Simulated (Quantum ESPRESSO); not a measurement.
## LaCrAsO: parallel and opposed starts

Wanted: the moments of LaCrAsO and the energy of each order that was tried.

Main program and level: Quantum ESPRESSO 7.5; PBE; plane waves with GBRV 1.5 PBE potentials, no spin-orbit coupling.

## (1) Starting point

The structure is tetragonal, space group P4/nmm (No. 129). Conventional cell: a = 4.041 Å, b = 4.041 Å, c = 8.986 Å, α = 90.00°, β = 90.00°, γ = 90.00°. Nearest to La lie 4 O at 2.36 Å. Nearest to Cr lie 4 As at 2.49 Å. Nearest to As lie 4 Cr at 2.49 Å. O has 4 La at 2.36 Å nearest. Farther neighbours and most contacts between anions are not listed.

Coordinates:

```cif
data_structure
_symmetry_space_group_name_H-M 'P4/nmm:1'
_symmetry_Int_Tables_number 129
_cell_length_a 4.0412
_cell_length_b 4.0412
_cell_length_c 8.9863
_cell_angle_alpha 90.000
_cell_angle_beta 90.000
_cell_angle_gamma 90.000
_cell_volume 146.76
loop_
_atom_site_label
_atom_site_type_symbol
_atom_site_symmetry_multiplicity
_atom_site_Wyckoff_symbol
_atom_site_fract_x
_atom_site_fract_y
_atom_site_fract_z
_atom_site_occupancy
La1 La 2 c 0.50000 0.00000 0.13650 1
Cr1 Cr 2 b 0.00000 0.00000 0.50000 1
As1 As 2 c 0.50000 0.00000 0.66250 1
O1 O 2 a 0.00000 0.00000 0.00000 1
```

The cell comes from the Crystallography Open Database.

## (2) Run 1, typed as ferro ++

The signs are those of the starting moments on the seeded atoms, the atoms that are given a moment.

Input file pw.in:

```
&CONTROL
  calculation = 'scf'
  prefix = 'pwscf'
  outdir = './tmp'
  pseudo_dir = './pseudo'
  disk_io = 'nowf'
/
&SYSTEM
  ibrav = 0
  celldm(1) = 8
  nat = 8
  ntyp = 4
  ecutwfc = 40
  ecutrho = 280
  nbnd = 51
  occupations = 'smearing'
  smearing = 'fd'
  degauss = 0.00367493
  nspin = 2
  starting_magnetization(1) = 0
  starting_magnetization(2) = 0.1786
  starting_magnetization(3) = 0
  starting_magnetization(4) = 0
/
&ELECTRONS
  conv_thr = 1.6d-08
  electron_maxstep = 150
  mixing_beta = 0.3
/
ATOMIC_SPECIES
La    138.9055 la_pbe_v1.uspp.F.UPF
Cr     51.9961 cr_pbe_v1.5.uspp.F.UPF
As     74.9216 as_pbe_v1.uspp.F.UPF
O      15.9990 o_pbe_v1.2.uspp.F.UPF
CELL_PARAMETERS alat
   0.9545951518547    0.0000000000000    0.0000000000000
   0.0000000000000    0.9545951518547    0.0000000000000
   0.0000000000000    0.0000000000000    2.1227057342156
ATOMIC_POSITIONS crystal
La      0.5000000000    0.0000000000    0.1365000000
La      0.0000000000    0.5000000000    0.8635000000
Cr      0.0000000000    0.0000000000    0.5000000000
Cr      0.5000000000    0.5000000000    0.5000000000
As      0.5000000000    0.0000000000    0.6625000000
As      0.0000000000    0.5000000000    0.3375000000
O       0.0000000000    0.0000000000    0.0000000000
O       0.5000000000    0.5000000000    0.0000000000
K_POINTS automatic
8 8 4 0 0 0
```

Started as:

```sh
$ OMP_NUM_THREADS=1 mpirun -n 4 pw.x -nk 4 -in pw.in > pw.out
```

Output:

```text
Program PWSCF v.7.5 starts

     Message from routine setup:
     using ibrav=0 with symmetry is DISCOURAGED, use correct ibrav instead

     K-points division:     npool     =       4
     Subspace diagonalization in iterative solution of the eigenvalue problem:

     G-vector sticks info
     --------------------
     sticks:   dense  smooth     PW     G-vecs:    dense   smooth      PW
     Sum        1305     749    221                78387    33913    5601

     Using Slab Decomposition

     bravais-lattice index     =            0
     lattice parameter (alat)  =       8.0000  a.u.
     unit-cell volume          =     990.3717 (a.u.)^3
     number of atoms/cell      =            8
     number of atomic types    =            4
     number of electrons       =        72.00
     number of Kohn-Sham states=           51
     kinetic-energy cutoff     =      40.0000  Ry
     charge density cutoff     =     280.0000  Ry
     scf convergence threshold =      1.6E-08
     mixing beta               =       0.3000
     number of iterations used =            8  plain     mixing
     Exchange-correlation= SLA  PW   PBE  PBE
                           (   1   4   3   4   0   0   0)

     celldm(1)=   8.000000  celldm(2)=   0.000000  celldm(3)=   0.000000
     celldm(4)=   0.000000  celldm(5)=   0.000000  celldm(6)=   0.000000

     crystal axes: (cart. coord. in units of alat)
               a(1) = (   0.954595   0.000000   0.000000 )
               a(2) = (   0.000000   0.954595   0.000000 )
               a(3) = (   0.000000   0.000000   2.122706 )

     reciprocal axes: (cart. coord. in units 2 pi/alat)
               b(1) = (  1.047565  0.000000  0.000000 )
               b(2) = (  0.000000  1.047565  0.000000 )
               b(3) = (  0.000000  0.000000  0.471097 )

     PseudoPot. # 1 for La read from file:
     la_pbe_v1.uspp.F.UPF
     Pseudo is Ultrasoft + core correction, Zval = 11.0
     Generated by new atomic code, or converted to UPF format
     Using radial grid of  995 points,  8 beta functions with:
                l(1) =   0
                l(2) =   0
                l(3) =   1
                l(4) =   1
                l(5) =   2
                l(6) =   2
                l(7) =   3
                l(8) =   3
     Q(r) pseudized with  8 coefficients,  rinner =    1.700   1.700   1.700
                                                       1.700   1.700   1.700
                                                       1.700

     PseudoPot. # 2 for Cr read from file:
     cr_pbe_v1.5.uspp.F.UPF
     Pseudo is Ultrasoft + core correction, Zval = 14.0
     Generated by new atomic code, or converted to UPF format
     Using radial grid of  857 points,  6 beta functions with:
                l(1) =   0
                l(2) =   0
                l(3) =   1
                l(4) =   1
                l(5) =   2
                l(6) =   2
     Q(r) pseudized with  8 coefficients,  rinner =    0.950   0.950   0.950
                                                       0.950   0.950

     PseudoPot. # 3 for As read from file:
     as_pbe_v1.uspp.F.UPF
     Pseudo is Ultrasoft + core correction, Zval =  5.0
     Generated by new atomic code, or converted to UPF format
     Using radial grid of  875 points,  6 beta functions with:
                l(1) =   0
                l(2) =   0
                l(3) =   1
                l(4) =   1
                l(5) =   2
                l(6) =   2
     Q(r) pseudized with  8 coefficients,  rinner =    1.300   1.300   1.300
                                                       1.300   1.300

     PseudoPot. # 4 for O  read from file:
     o_pbe_v1.2.uspp.F.UPF
     Pseudo is Ultrasoft + core correction, Zval =  6.0
     Generated by new atomic code, or converted to UPF format
     Using radial grid of  737 points,  5 beta functions with:
                l(1) =   0
                l(2) =   0
                l(3) =   1
                l(4) =   1
                l(5) =   2
     Q(r) pseudized with  8 coefficients,  rinner =    0.900   0.900   0.900
                                                       0.900   0.900

     atomic species   valence    mass     pseudopotential
     La               11.00   138.90550     La( 1.00)
     Cr               14.00    51.99610     Cr( 1.00)
     As                5.00    74.92160     As( 1.00)
     O                 6.00    15.99900     O ( 1.00)

     Starting magnetic structure
     atomic species   magnetization
     La              0.000
     Cr              0.179
     As              0.000
     O               0.000

     16 Sym. Ops., with inversion, found ( 8 have fractional translation)

   Cartesian axes

     site n.     atom                  positions (alat units)
         1        La     tau(   1) = (   0.4772976   0.0000000   0.2897493  )
         2        La     tau(   2) = (   0.0000000   0.4772976   1.8329564  )
         3        Cr     tau(   3) = (   0.0000000   0.0000000   1.0613529  )
         4        Cr     tau(   4) = (   0.4772976   0.4772976   1.0613529  )
         5        As     tau(   5) = (   0.4772976   0.0000000   1.4062925  )
         6        As     tau(   6) = (   0.0000000   0.4772976   0.7164132  )
         7        O      tau(   7) = (   0.0000000   0.0000000   0.0000000  )
         8        O      tau(   8) = (   0.4772976   0.4772976   0.0000000  )

     number of k points=    45  Fermi-Dirac smearing, width (Ry)=  0.0037
                       cart. coord. in units 2pi/alat
        k(    1) = (   0.0000000   0.0000000   0.0000000), wk =   0.0039062
        k(    2) = (   0.0000000   0.0000000   0.1177742), wk =   0.0078125
        k(    3) = (   0.0000000   0.0000000  -0.2355484), wk =   0.0039062
        k(    4) = (   0.0000000   0.1309456   0.0000000), wk =   0.0156250
        k(    5) = (   0.0000000   0.1309456   0.1177742), wk =   0.0312500
        [... 40 further k-points ...]

     Dense  grid:    78387 G-vectors     FFT dimensions: (  48,  48,  96)

     Smooth grid:    33913 G-vectors     FFT dimensions: (  32,  32,  72)

     Check: negative core charge=   -0.000002
     Generating pointlists ...
     new r_m :   0.2303 (alat units)  1.8426 (a.u.) for type    1
     new r_m :   0.2429 (alat units)  1.9434 (a.u.) for type    2
     new r_m :   0.2429 (alat units)  1.9434 (a.u.) for type    3
     new r_m :   0.2303 (alat units)  1.8426 (a.u.) for type    4

     Initial potential from superposition of free atoms

     starting charge      69.9353, renormalised to      72.0000

     negative rho (up, down):  7.360E-02 7.308E-02
     Starting wfcs are   76 randomized atomic wfcs

     Self-consistent Calculation

     iteration #  1     ecut=    40.00 Ry     beta= 0.30
     Davidson diagonalization with overlap
     ethr =  1.00E-02,  avg # of iterations =  5.4

     negative rho (up, down):  7.084E-02 7.078E-02

     total energy              =    -668.16107054 Ry
     estimated scf accuracy    <      72.79350135 Ry

     total magnetization       =     1.89 Bohr mag/cell
     absolute magnetization    =     2.40 Bohr mag/cell

     iteration #  2     ecut=    40.00 Ry     beta= 0.30
     Davidson diagonalization with overlap
     ethr =  1.00E-02,  avg # of iterations =  7.5

     negative rho (up, down):  9.057E-04 1.019E-03

     total energy              =    -689.08666047 Ry
     estimated scf accuracy    <     380.94324694 Ry

     total magnetization       =     1.45 Bohr mag/cell
     absolute magnetization    =     1.50 Bohr mag/cell

     iteration #  3     ecut=    40.00 Ry     beta= 0.30
     Davidson diagonalization with overlap
     ethr =  1.00E-02,  avg # of iterations =  6.1

     negative rho (up, down):  8.866E-03 1.100E-02

     total energy              =    -702.20402350 Ry
     estimated scf accuracy    <      54.41764678 Ry

     total magnetization       =     0.32 Bohr mag/cell
     absolute magnetization    =     0.34 Bohr mag/cell

     [... further iterations left out ...]

     iteration # 25     ecut=    40.00 Ry     beta= 0.30
     Davidson diagonalization with overlap
     ethr =  3.57E-09,  avg # of iterations =  3.6

     negative rho (up, down):  4.850E-02 5.438E-02

     total energy              =    -702.00840555 Ry
     estimated scf accuracy    <       0.00000056 Ry

     total magnetization       =     4.81 Bohr mag/cell
     absolute magnetization    =     5.44 Bohr mag/cell

     iteration # 26     ecut=    40.00 Ry     beta= 0.30
     Davidson diagonalization with overlap
     ethr =  7.74E-10,  avg # of iterations =  4.0

     negative rho (up, down):  4.850E-02 5.437E-02

     total energy              =    -702.00840587 Ry
     estimated scf accuracy    <       0.00000019 Ry

     total magnetization       =     4.81 Bohr mag/cell
     absolute magnetization    =     5.44 Bohr mag/cell

     iteration # 27     ecut=    40.00 Ry     beta= 0.30
     Davidson diagonalization with overlap
     ethr =  2.69E-10,  avg # of iterations =  4.0

     negative rho (up, down):  4.850E-02 5.437E-02

     total energy              =    -702.00840597 Ry
     estimated scf accuracy    <       0.00000004 Ry

     total magnetization       =     4.81 Bohr mag/cell
     absolute magnetization    =     5.44 Bohr mag/cell

     iteration # 28     ecut=    40.00 Ry     beta= 0.30
     Davidson diagonalization with overlap
     ethr =  5.86E-11,  avg # of iterations =  4.0

     negative rho (up, down):  4.851E-02 5.437E-02

     Magnetic moment per site  (integrated on atomic sphere of radius R)
     atom   1 (R=0.230)  charge=  6.1732  magn= -0.0027
     atom   2 (R=0.230)  charge=  6.1732  magn= -0.0027
     atom   3 (R=0.243)  charge= 12.1288  magn=  2.2408
     atom   4 (R=0.243)  charge= 12.1288  magn=  2.2408
     atom   5 (R=0.243)  charge=  2.8693  magn= -0.0868
     atom   6 (R=0.243)  charge=  2.8693  magn= -0.0868
     atom   7 (R=0.230)  charge=  6.2797  magn=  0.0008
     atom   8 (R=0.230)  charge=  6.2797  magn=  0.0008

     End of self-consistent calculation

     [... lines left out ...]
     the Fermi energy is    11.7370 ev

!    total energy              =    -702.00840598 Ry
     estimated scf accuracy    <          6.2E-09 Ry
     smearing contrib. (-TS)   =      -0.00222111 Ry
     internal energy E=F+TS    =    -702.00618487 Ry

     The total energy is F=E-TS. E is the sum of the following terms:
     one-electron contribution =    -268.31370683 Ry
     hartree contribution      =     169.97579279 Ry
     xc contribution           =    -221.81731258 Ry
     ewald contribution        =    -381.85095826 Ry

     total magnetization       =     4.81 Bohr mag/cell
     absolute magnetization    =     5.44 Bohr mag/cell

     convergence has been achieved in  28 iterations

=------------------------------------------------------------------------------=
   JOB DONE.
=------------------------------------------------------------------------------=
```

It took 4 min on 4 MPI ranks of Intel Xeon Platinum 8375C at 2.90GHz (Ice Lake), shared host; peak memory 1.6 GiB.

Spin moment in the atom's sphere by atom:

| atom | spin moment in the atom's sphere (μB) |
| --- | --- |
| La1 | 0.00 |
| La2 | 0.00 |
| Cr3 | 2.24 |
| Cr4 | 2.24 |
| As5 | -0.09 |
| As6 | -0.09 |
| O7 | 0.00 |
| O8 | 0.00 |

Numbers from this step:

| Quantity | Value |
| --- | --- |
| smearing term TS | 0.03022 eV |
| magnetization | 4.808 μB |
| absolute magnetization | 5.437 μB |
| final state | ferromagnetic |

Spin density in the ac plane at fractional y = 0.000, with atoms of La and Cr and As and O within 0.2 Å of it.

Values in e/Å³, 24 rows by 14 columns, each cell a mean:
```
 0.0  0.0  0.0  0.0  0.0  0.0  0.0  0.0  0.0  0.0  0.0  0.0  0.0  0.0
 0.0  0.0  0.0  0.0  0.0  0.0  0.0  0.0  0.0  0.0  0.0  0.0  0.0  0.0
 0.0  0.0  0.0  0.0  0.0  0.0  0.0  0.0  0.0  0.0  0.0  0.0  0.0  0.0
 0.0  0.0  0.0  0.0  0.0  0.0  0.0  0.0  0.0  0.0  0.0  0.0  0.0  0.0
 0.0  0.0  0.0  0.0  0.0  0.0  0.0  0.0  0.0  0.0  0.0  0.0  0.0  0.0
 0.0  0.0  0.0  0.0  0.0  0.0  0.0  0.0  0.0  0.0  0.0  0.0  0.0  0.0
 0.0  0.0  0.0  0.0  0.0  0.0  0.0  0.0  0.0  0.0  0.0  0.0  0.0  0.0
 0.0  0.0  0.0  0.0  0.0  0.0  0.0 -0.1  0.0  0.0  0.0  0.0  0.0  0.0
 0.1  0.1  0.0  0.0  0.0  0.0  0.0  0.0  0.0  0.0  0.0  0.0  0.0  0.1
 0.3  0.2  0.1  0.0  0.0  0.0  0.0  0.0  0.0  0.0  0.0  0.1  0.1  0.3
 1.6  0.9  0.3  0.1  0.0  0.0  0.0  0.0  0.0  0.0  0.1  0.2  0.5  1.2
 2.7  2.2  0.7  0.2  0.0  0.0  0.0  0.0  0.0  0.0  0.1  0.3  1.3  2.6
 2.6  1.5  0.5  0.1  0.0  0.0  0.0  0.0  0.0  0.0  0.1  0.3  0.9  2.0
 0.7  0.4  0.2  0.1  0.0  0.0  0.0  0.0  0.0  0.0  0.0  0.1  0.3  0.5
 0.1  0.1  0.1  0.0  0.0  0.0  0.0  0.0  0.0  0.0  0.0  0.0  0.1  0.1
 0.0  0.0  0.0  0.0  0.0  0.0  0.0  0.0  0.0  0.0  0.0  0.0  0.0  0.0
 0.0  0.0  0.0  0.0  0.0  0.0  0.0  0.0  0.0  0.0  0.0  0.0  0.0  0.0
 0.0  0.0  0.0  0.0  0.0  0.0  0.0  0.0  0.0  0.0  0.0  0.0  0.0  0.0
 0.0  0.0  0.0  0.0  0.0  0.0  0.0  0.0  0.0  0.0  0.0  0.0  0.0  0.0
 0.0  0.0  0.0  0.0  0.0  0.0  0.0  0.0  0.0  0.0  0.0  0.0  0.0  0.0
 0.0  0.0  0.0  0.0  0.0  0.0  0.0  0.0  0.0  0.0  0.0  0.0  0.0  0.0
 0.0  0.0  0.0  0.0  0.0  0.0  0.0  0.0  0.0  0.0  0.0  0.0  0.0  0.0
 0.0  0.0  0.0  0.0  0.0  0.0  0.0  0.0  0.0  0.0  0.0  0.0  0.0  0.0
 0.0  0.0  0.0  0.0  0.0  0.0  0.0  0.0  0.0  0.0  0.0  0.0  0.0  0.0
```
Columns run along a (4.0 Å), rows up along c (9.0 Å). Atoms in or near the plane, at fractional coordinates: La at (0.50, 0.14), Cr at (0.00, 0.50), As at (0.50, 0.66), O at (0.00, 0.00).

Valence density in the ac plane at fractional y = 0.000, with atoms of La and Cr and As and O within 0.2 Å of it. It is the smooth field of the valence electrons, not physical close to the nuclei.

Values in e/Å³, 24 rows by 14 columns, each cell a mean:
```
 6  4  1  0  0  0  0  0  0  0  0  1  2  5
 2  1  0  0  0  0  0  0  0  0  0  0  1  1
 0  0  0  0  0  0  0  0  0  0  0  0  0  0
 0  0  0  0  0  0  0  0  0  0  0  0  0  0
 0  0  0  0  0  0  0  0  0  0  0  0  0  0
 0  0  0  0  0  0  1  1  0  0  0  0  0  0
 0  0  0  0  0  1  0  0  0  1  0  0  0  0
 0  0  0  0  1  0  1  2  0  0  0  0  0  0
 0  0  0  0  1  0  0  1  0  1  1  0  0  0
 1  1  0  0  1  1  0  0  1  1  0  0  0  1
 9  5  1  0  0  0  0  0  0  0  0  1  2  7
 8 12  3  1  0  0  0  0  0  0  0  1  6 13
13  9  2  0  0  0  0  0  0  0  0  1  5 12
 3  2  1  0  0  0  0  0  0  0  0  0  1  2
 0  0  0  0  0  0  0  0  0  0  0  0  0  0
 0  0  0  0  0  0  0  0  0  0  0  0  0  0
 0  0  0  0  0  0  0  0  0  0  0  0  0  0
 0  0  0  0  0  0  0  1  0  0  0  0  0  0
 0  0  0  0  1  1  2  2  1  1  0  0  0  0
 0  0  0  0  1  2  1  1  1  2  1  0  0  0
 0  0  0  1  1  1  0 -1  1  2  1  0  0  0
 1  1  0  1  1  2  1  1  1  2  1  0  0  1
 3  2  1  0  1  1  2  2  1  1  1  1  1  3
 7  5  2  1  0  0  0  0  0  0  0  1  3  6
```
Columns run along a (4.0 Å), rows up along c (9.0 Å). Atoms in or near the plane, at fractional coordinates: La at (0.50, 0.14), Cr at (0.00, 0.50), As at (0.50, 0.66), O at (0.00, 0.00).

(Part 1 of 2 ends here.)

[Logs and program files are shortened in this print: banners, set-up blocks, solver, clock and traceback lines can be left out without a mark of their own.]

[Logs are printed without paths, hosts, clocks, repeated set-up lines and the standing remarks that a program may print on its own settings, such as how far it seeks lower states.]

[Hosts, paths, dates, database ids (printed as entryN), source tags and the programs' standing remarks are cut or masked in the printed files.]

[Where a cell is said to come from a database of computed structures, the database is the Materials Project.]
